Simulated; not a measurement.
# RbCl (Pm-3m): phonons against volume, part 3 of 5

Which modes of RbCl drive its thermal expansion? The starting cell is a computed one from a database.

DFT LDA, scalar-relativistic, plane waves, PAW.

So far. Step 2 (A first coarse run): The start is under -2.3 GPa at this level and looks like an insulator or semiconductor on this mesh. Step 5 (Relaxing to small residual forces and stress): The residual pressure is 0.0072 GPa, small enough for phonons.

### Step 6. Lattice dynamics at this volume, V/V0 1

Phonons at this volume give one point of F(V, T); meshes stay fixed along the series.

Contents of input.yaml:

```yaml
crystal:
  lattice:
    - [3.7846844437, 0.0, 0.0]
    - [0.0, 3.7846844437, 0.0]
    - [0.0, 0.0, 3.7846844437]
  atoms:
    - { symbol: Rb, position: [0.0, 0.0, 0.0] }
    - { symbol: Cl, position: [0.5, 0.5, 0.5] }
kpoints:
  mp_grid: { grid: [8, 8, 8] }
hamiltonian:
  xc: lda
scf:
  occupations: { method: fixed }
output:
  eigenvalues: true
phonons:
  method: dfpt
  dielectric: true
  rigid_motions: translations
  qmesh: [4, 4, 4]
  temperatures: { t_max: 1000, t_step: 50 }
  qpath:
    path:
      - [[0.0, 0.0, 0.0], [0.0, 0.5, 0.0], [0.5, 0.5, 0.0], [0.0, 0.0, 0.0], [0.5, 0.5, 0.5], [0.0, 0.5, 0.0]]
      - [[0.5, 0.5, 0.5], [0.5, 0.5, 0.0]]
    npoints: 10
```

Command:

```bash
dft run input.yaml --threads 2 --pin off --max-ram 5120MiB --backend cpu --events-out ev --progress --plain --runs-dir out
```

Numbers of over 12 decimals in the logs are rounded to 6 here.

The log of the run:

```text
[...]
Crystal: 2 atoms, lattice volume = 54.211 Å³
Basis set: ecut = 420 eV, 1021 PW (Γ), exchange–correlation on 54×54×54 points (8 copies of the dense FFT grid, shifted against one another)
Bands: 12, of which v1, the nominal top of the filled ones, is band 8 counted from 1 (7 counted from 0)
Symmetry: 48 space group operations
k-points: 75 of 512 (irreducible under 8 space group operations, time reversal used)
[...]
SCF iter   1: F=—  HF=-4218.758678 eV  |F-HF|=—  |Δ(HF+E_count)|=         —  Δρ=6.56e-3  dr2=2.49e-2  ethr=1.77e-3  ⟨swp⟩=6.3  Hψ=5223  notcnv=0  defer=136
[...]
SCF iter   7: F=-4218.751474 eV  HF=-4218.751474 eV  |F-HF|=3.00e-11  |Δ(HF+E_count)|=  4.11e-10  Δρ=2.55e-7  dr2=4.12e-11  ethr=1.00e-12  ⟨swp⟩=8.5  Hψ=6701  notcnv=0
SCF 1 converged in 7 iterations: F = -4218.751474 eV  dr2 = 4.12e-11
[...]
DFPT response loops at Γ: preconditioner auto → none (the input reference at scf.mixing.eps_inf says where Resta's filter doesn't serve); β = 0.50; Broyden in place of MSR1
NSCF: frozen V_eff on 35 k-points
[...]
DFPT response loops at q = (0, 0, -0.5) (fractional): preconditioner auto → Resta (q_TF=auto, 2.226 Å⁻¹)  ε∞=3.4 (no band partly filled); β = 1.00, the filter's whole step (`scf.mixing.beta` (0.50) is not read by the response loops at its default; to damp them type it under 1.00, their step now; it binds the ground state too); Broyden in place of MSR1
[...]
SCF converged after 7 iterations
Free energy (F): -4218.751474 eV
[...]
Internal energy: -4218.751474 eV  (E = F + TS)
E sigma→0 (E₀):  -4218.751474 eV
Fermi energy:    3.373223 eV
[...]
--- Band table (eV; the first three rows and the last of 75) ---
  k-point 0: bands = [... 4 lower, -4.7974, 3.3014, 3.3014, 3.3014, 8.4765, 9.1777, 9.1777, 14.5799]
  k-point 1: bands = [... 4 lower, -4.7811, 2.9563, 3.2736, 3.2736, 8.9227, 9.3176, 9.6108, 14.4644]
  k-point 2: bands = [... 4 lower, -4.7410, 2.2685, 3.2046, 3.2046, 9.7241, 9.9658, 10.6849, 14.3008]
  k-point 74: bands = [... 4 lower, -5.2562, 1.8056, 1.8056, 1.8056, 13.2523, 13.2523, 13.2523, 13.5353]
--- Phonons (Γ-DFPT): 2 representative perturbations + reference, on 75 of 512 k-points (Σ response iterations 6) ---
  k mesh reduced under 8 symmetry operations, with k and −k counted as one. Each operation leaves every solved perturbation unchanged. A smaller set is not considered because the run solves the response to a homogeneous field
  ASR residual: 6.822e-4 → 0.000e0 eV/Å²; symmetrization residual: 5.943e-6 eV/Å²
  ASR residual per site (eV/Å²): 6.82e-4 1.77e-4
  Γ frequencies (cm⁻¹): 0.00 0.00 0.00 120.07 120.07 120.07
  ε∞ (high-frequency dielectric tensor):
        2.903365    -0.000000     0.000000
       -0.000000     2.903365     0.000000
       -0.000000     0.000000     2.903365
  ε⁰ (static dielectric tensor: ions relaxed, cell fixed):
        6.730128    -0.000000    -0.000000
       -0.000000     6.730128    -0.000000
       -0.000000    -0.000000     6.730128
  ε⁰ − ε∞ (ionic part):
        3.826763    -0.000000    -0.000000
       -0.000000     3.826763    -0.000000
       -0.000000    -0.000000     3.826763
  softest optical mode at Γ: 120.07 cm⁻¹; the repairs (sum rule, projections) moved no ω² at Γ by more than (1.56 cm⁻¹)²
  Born effective charges Z* (e; rows j = field, columns β = displacement):
    site 0:
         1.23406    0.00000   -0.00000
        -0.00000    1.23406    0.00000
        -0.00000    0.00000    1.23406
    site 1:
        -1.23406   -0.00000    0.00000
         0.00000   -1.23406    0.00000
         0.00000    0.00000   -1.23406
  Z* charge neutrality: 1.180e-5 e pre-enforcement
  k-mesh period / interband length: 30.3 Å / 1.45 Å = 20.95 at k = (0.0000, 0.0000, 0.0000), direct gap 5.175 eV — 14 or more, which is no proof of convergence
  optical modes at Γ without the LO–TO term, one row a degenerate level:
      ω (cm⁻¹)  modes    IR ((D/Å)²/amu)
        120.07      3             4.2065
  optical modes at Γ + LO–TO along q̂ = [1.0000, 0.0000, 0.0000]:
      ω (cm⁻¹)  modes    IR ((D/Å)²/amu)
        120.07      2             2.8044
        182.80      1             1.4022
  optical modes at Γ + LO–TO along q̂ = [0.0000, 1.0000, 0.0000]:
      ω (cm⁻¹)  modes    IR ((D/Å)²/amu)
        120.07      2             2.8044
        182.80      1             1.4022
  optical modes at Γ + LO–TO along q̂ = [0.0000, 0.0000, 1.0000]:
      ω (cm⁻¹)  modes    IR ((D/Å)²/amu)
        120.07      2             2.8044
        182.80      1             1.4022
--- Phonons (arbitrary-q DFPT): 10 irreducible q on the 4×4×4 mesh ---
  q = [0.0000, 0.0000, 0.0000] (star 1, of the zone-centre solve; hermiticity 8.94e-6, symmetrization 1.36e-13): -0.00 0.00 0.00 120.07 120.07 120.07
  q = [0.0000, 0.0000, 0.2500] (star 6, 4 solved perturbations in 640 linear systems a pass and spin channel, the states on 200 of 512 k-point pairs; hermiticity 1.69e-6, symmetrization 2.84e-13): 39.48 39.48 76.26 113.79 113.79 177.40
[...]
q = [0.0000, 0.2500, -0.5000] (star 12, 6 solved perturbations on 200 of 512 k-point pairs; hermiticity 2.92e-6, symmetrization 3.71e-14): 57.87 74.32 95.18 100.26 131.57 157.07
[...]
sum rule: each row above includes the acoustic sum rule's correction from the zone centre's row sums; it moved no ω² by more than (1.47 cm⁻¹)²
  mesh force constants: q→R imaginary residual 1.82e-18; ASR residual 6.822e-4 → 0.000e0 eV/Å²; symmetrization residual 1.776e-15 eV/Å²
  interpolated dispersion: 63 rows × 6 modes
  density of states and harmonic sums: on the 16×16×16 q-mesh, interpolated from the force constants of a 4×4×4 supercell (with the dipole–dipole term)
  largest difference from the sums on the solved wave vectors: F 1.31e-2 eV, S 1.71e-5 and C_V 3.97e-6 eV/K
  zero-point energy: 0.038202 eV/cell   skipped modes (ω ≤ 0): 3   left out of the sums: 1.22e-4 of the cell's modes: C_V's classical limit lies that fraction below 3 k_B per atom; for a crystal, a wire or a layer, F and S can be off by more, and a phonons.interpolated_qmesh denser along its periods is the remedy for the sampling
```

Wall time 2 min (2 threads of AMD EPYC 9R45, shared host); peak memory 0.82 GiB.

This step gave:

```
Γ frequencies                            : 0, 0, 0, 120.1, 120.1, 120.1 cm⁻¹ (negative: imaginary)
lowest frequency on the path             : 0 cm⁻¹
zero-point energy                        : 0.03820 eV/cell
point group                              : m-3m
highest frequency                        : 182.8 cm⁻¹
Debye temperature from the second moment : 202 K
```

LO-TO term included. The phonon branches at the labelled points (cm⁻¹):

```
    point  branch 1  branch 2  branch 3  branch 4  branch 5  branch 6
        Γ         0         0         0       120       120       183
  halfway        40        40        76       114       114       177
        X        60        60       105       105       113       168
  halfway        58        74        95       100       132       157
        M        55        79        79        96       149       149
  halfway        48        59        89       108       136       157
        Γ         0         0         0       120       120       183
  halfway        67        67        88       132       132       144
        R        86        86        86       144       144       144
  halfway        73        74        89       127       129       151
        X        60        60       105       105       113       168
jump to R        86        86        86       144       144       144
  halfway        73        83        83       125       146       146
        M        55        79        79        96       149       149
```

The phonon branches as a text plot (rows in cm⁻¹):

```
    179 |****                   ****
    171 |    ****              *    *                    *
    164 |        ***          *      **                **
    156 |           *        *                       **
    149 |            ********          *         ****      ******
    141 |           **    ***           ***********       **
    133 |                    **         ***        *        *
    126 |          *           **   ****            **       *
    118 |***      *            *****                 ***
    110 |   ******           **                        ***    *
    103 |      *****      ***                          ***     *
     95 |     *     *********                        **         *
     88 |    *      **   *   *          ***  ********     ***
     80 |   *       *****     *        *   **    ***       ******
     72 |          *     **          **  **        ***       *
     65 |        **        **  *        *             ***     *
     57 |      ************  *         *                 *     **
     50 |  * **            ****     *
     42 |   *                 ***    **
     34 | *                    *    *
     27 |  *                    *  *
     19 |**                      * *
     11 |*                       *
      4 |                         *
         Γ      X      M          Γ            R        X|R     M
```

Tetrahedra on 16 16 16, mean over bins of 2 cm⁻¹. The phonon density of states by wavenumber; read off at these points:

```
wavenumber (cm⁻¹)  phonon density of states (1/cm⁻¹/cell)
              1.0                                       0
              5.0                                  7.0e-5
             11.0                                  4.1e-4
             15.0                                  9.6e-4
             21.0                                 0.00216
             25.0                                 0.00337
             31.0                                 0.00554
             35.0                                 0.00759
             41.0                                  0.0118
             45.0                                  0.0161
             51.0                                  0.0266
             55.0                                  0.0457
             57.0                                  0.0785
             61.0                                  0.0686
             65.0                                  0.0552
             69.0                                  0.0544
             75.0                                  0.0572
             79.0                                  0.0625
             85.0                                  0.0864
             89.0                                  0.0524
             95.0                                  0.0376
             99.0                                  0.0328
            105.0                                  0.0426
            109.0                                  0.0413
            115.0                                  0.0514
            119.0                                  0.0539
            123.0                                  0.0448
            129.0                                  0.0435
            133.0                                  0.0406
            139.0                                  0.0397
            143.0                                  0.0516
            145.0                                  0.0743
            149.0                                  0.0725
            153.0                                  0.0378
            159.0                                  0.0266
            163.0                                  0.0232
            169.0                                  0.0147
            173.0                                  0.0092
            179.0                                 0.00451
            183.0                                  7.0e-5
```

Harmonic. Thermo, by row:

```
T (K)  F_vib (meV/atom)  S (J/mol-atom/K)  C_V (J/mol-atom/K)
    0              19.1                 0                   0
   50             17.88             7.411               13.03
  100             10.83             19.33                20.6
  150              -1.6             28.18               22.84
  200            -18.02             34.89               23.72
  250            -37.53             40.23               24.15
  300            -59.56             44.66               24.38
  350             -83.7             48.43               24.53
  400            -109.7             51.71               24.62
  450            -137.2             54.62               24.69
  500            -166.2             57.22               24.74
  550            -196.5             59.58               24.77
  600            -227.9             61.74                24.8
  650            -260.4             63.72               24.82
  700              -294             65.56               24.84
  750            -328.4             67.28               24.85
  800            -363.7             68.88               24.86
  850            -399.8             70.39               24.87
  900            -436.6             71.81               24.88
  950            -474.2             73.16               24.88
 1000            -512.4             74.43               24.89
```

The modes has structure finer than the step of the table below, so its rows give means over 5 cm⁻¹, whole bins alone (the curve runs from -10 to 198 cm⁻¹). Peaks (cm⁻¹: height): Cl 119.4: 0.0454, 146.9: 0.0688; Rb 58.0: 0.0665, 84.1: 0.0623.

Phonopy on the run's constants, 15x15x15 mesh, Gaussian sigma 2.0 cm⁻¹. The modes by wavenumber; means over each step; values in 1/cm⁻¹/cell:

```
wavenumber (cm⁻¹)       Cl       Rb
               -5   5.3e-6   1.6e-5
                0   4.1e-5   9.2e-5
                5   1.9e-5   4.0e-5
               10   1.6e-4   3.9e-4
               15   2.8e-4   7.0e-4
               20   6.0e-4  0.00156
               25   9.6e-4  0.00263
               30  0.00136  0.00394
               35  0.00195  0.00621
               40  0.00219  0.00788
               45  0.00349   0.0141
               50  0.00407   0.0221
               55  0.00444   0.0464
               60  0.00410   0.0628
               65  0.00382   0.0527
               70  0.00381   0.0513
               75  0.00380   0.0531
               80  0.00441   0.0557
               85  0.00429   0.0591
               90  0.00334   0.0451
               95  0.00745   0.0365
              100   0.0212   0.0143
              105   0.0344  0.00747
              110   0.0404  0.00585
              115   0.0402  0.00811
              120   0.0431  0.00730
              125   0.0371  0.00594
              130   0.0372  0.00434
              135   0.0364  0.00375
              140   0.0421  0.00335
              145   0.0623  0.00398
              150   0.0544  0.00321
              155   0.0319  0.00161
              160   0.0245  0.00166
              165   0.0191  0.00188
              170   0.0118  0.00202
              175  0.00620  0.00171
              180  0.00278   9.7e-4
              185   3.6e-4   1.4e-4
              190   1.2e-6   1.2e-6
```

Born charge (rows field, columns displacement) (e), principal values of the symmetric part by kind of site:

```
atom  atoms with these values    low  middle   high   mean
 Rb1                        1   1.23    1.23   1.23   1.23
 Cl2                        1  -1.23   -1.23  -1.23  -1.23
```

In full for Rb1:

```
1.23 0.00 0.00
0.00 1.23 0.00
0.00 0.00 1.23
```

ε∞:

```
2.90 0.00 0.00
0.00 2.90 0.00
0.00 0.00 2.90
```

No LO-TO term. Modes at Γ, with each element's share of the kinetic energy:

```
mode  frequency (cm⁻¹)  symmetry  Rb %  Cl %
   1               0.0       T1u    71    29
   2               0.0       T1u    71    29
   3               0.0       T1u    71    29
   4             120.1       T1u    29    71
   5             120.1       T1u    29    71
   6             120.1       T1u    29    71
```

Displacements in mode 6 (120.1 cm⁻¹), the largest set to 1:
```
Rb1  0.00 -0.06 -0.41
Cl2  0.00  0.15  1.00
```

No mode is imaginary beyond numerical noise at the solved wavevectors.

### Step 7. Single point at a scaled cell, V/V0 1.015

Symmetry fixes every atom, so a single point at the scaled cell gives the energy and pressure of this member.

The cell differs from the one that the last finished run ended in (a 3.785 → 3.804 Å, b 3.785 → 3.804 Å, c 3.785 → 3.804 Å).

input.yaml, the sections that differ from step 6:

```yaml
crystal:
  lattice:
    - [3.8035140295, 0.0, 0.0]
    - [0.0, 3.8035140295, 0.0]
    - [0.0, 0.0, 3.8035140295]
  atoms:
    - { symbol: Rb, position: [0.0, 0.0, 0.0] }
    - { symbol: Cl, position: [0.5, 0.5, 0.5] }
output:
  forces: true
  stress: true
  eigenvalues: true
# kpoints, hamiltonian, scf: as in step 6
# phonons: removed
```

The log of the run:

```text
[...]
Crystal: 2 atoms, lattice volume = 55.024 Å³
Basis set: ecut = 420 eV, 1045 PW (Γ)
Bands: 12, of which v1, the nominal top of the filled ones, is band 8 counted from 1 (7 counted from 0)
Symmetry: 48 space group operations
[...]
k-points: 35 of 512
[...]
SCF iter   1: F=—  HF=-4218.757793 eV  |F-HF|=—  |Δ(HF+E_count)|=         —  Δρ=6.54e-3  dr2=2.54e-2  ethr=1.77e-3  ⟨swp⟩=6.3  Hψ=2449  notcnv=0  defer=60
[...]
SCF iter   6: F=-4218.750517 eV  HF=-4218.750517 eV  |F-HF|=8.09e-10  |Δ(HF+E_count)|=   3.67e-9  Δρ=2.03e-6  dr2=1.38e-9  ethr=8.72e-11  ⟨swp⟩=5.5  Hψ=2452  notcnv=0
SCF 1 converged in 6 iterations: F = -4218.750517 eV  dr2 = 1.38e-9
[...]
SCF converged after 6 iterations
Free energy (F): -4218.750517 eV
[...]
Internal energy: -4218.750517 eV  (E = F + TS)
E sigma→0 (E₀):  -4218.750517 eV
Fermi energy:    3.234460 eV
[...]
--- Stress (GPa, compression-positive) ---
       -0.378323       0.000000       0.000000
       -0.000000      -0.378323       0.000000
        0.000000       0.000000      -0.378323
  P = ⅓ Tr σ = -0.3783 GPa (-3.783 kbar)
--- Band table (eV; the first three rows and the last of 35) ---
  k-point 0: bands = [... 4 lower, -4.9615, 3.1584, 3.1584, 3.1584, 8.2574, 9.0580, 9.0580, 14.3946]
  k-point 1: bands = [... 4 lower, -4.9460, 2.8213, 3.1324, 3.1324, 8.6978, 9.1962, 9.4804, 14.2789]
  k-point 2: bands = [... 4 lower, -4.9080, 2.1491, 3.0676, 3.0676, 9.5973, 9.7295, 10.5269, 14.1122]
  k-point 34: bands = [... 4 lower, -5.4040, 1.7071, 1.7071, 1.7071, 13.0388, 13.0388, 13.0388, 13.3136]
```

It took 1 s on 2 threads; peak memory 0.34 GiB.

Numbers from this step:

```
pressure          : -0.3783 GPa
gap on the k-mesh : 5.023 eV
volume per atom   : 27.51 Å³
```

At this level the gap is 5.02 eV on the k-mesh of the self-consistent run, which can miss the band edges.

### Step 8. Phonons, V/V0 1.015

Phonons at this volume give one point of F(V, T); meshes stay fixed along the series.

input.yaml, the sections that differ from step 7:

```yaml
output:
  eigenvalues: true
phonons:
  method: dfpt
  dielectric: true
  rigid_motions: translations
  qmesh: [4, 4, 4]
  temperatures: { t_max: 1000, t_step: 50 }
  qpath:
    path:
      - [[0.0, 0.0, 0.0], [0.0, 0.5, 0.0], [0.5, 0.5, 0.0], [0.0, 0.0, 0.0], [0.5, 0.5, 0.5], [0.0, 0.5, 0.0]]
      - [[0.5, 0.5, 0.5], [0.5, 0.5, 0.0]]
    npoints: 10
# crystal, kpoints, hamiltonian, scf: as in step 7
```

The log of the run:

```text
[...]
Crystal: 2 atoms, lattice volume = 55.024 Å³
Basis set: ecut = 420 eV, 1045 PW (Γ), exchange–correlation on 54×54×54 points (8 copies of the dense FFT grid, shifted against one another)
Bands: 12, of which v1, the nominal top of the filled ones, is band 8 counted from 1 (7 counted from 0)
Symmetry: 48 space group operations
k-points: 75 of 512 (irreducible under 8 space group operations, time reversal used)
[...]
optical modes at Γ + LO–TO along q̂ = [0.0000, 1.0000, 0.0000]:
      ω (cm⁻¹)  modes    IR ((D/Å)²/amu)
        114.98      2             2.8034
        179.13      1             1.4017
  optical modes at Γ + LO–TO along q̂ = [0.0000, 0.0000, 1.0000]:
      ω (cm⁻¹)  modes    IR ((D/Å)²/amu)
        114.98      2             2.8034
        179.13      1             1.4017
--- Phonons (arbitrary-q DFPT): 10 irreducible q on the 4×4×4 mesh ---
[...]
interpolated dispersion: 63 rows × 6 modes
[...]
[key lines of the parts left out:]
SCF converged after 7 iterations
Free energy (F): -4218.750517 eV
Fermi energy:    3.234442 eV
```

Wall time 1.8 min (2 threads); peak memory 0.79 GiB.

No mode is imaginary beyond numerical noise at the solved wavevectors. The highest zone-centre mode (no LO–TO term) moved by -4.2 % for a volume change of +1.5 %.

(Part 3 of 5 ends here.)

[Logs are printed without paths, hosts, clocks, repeated set-up lines and the standing remarks that a program may print on its own settings, such as how far it seeks lower states.]

[Hosts, paths, dates, database ids (printed as entryN), source tags and the programs' standing remarks are cut or masked in the printed files.]

[A step with changed settings may run another functional than the one named; its input shows which.]

[Of the runs on displaced cells, only some may be shown.]
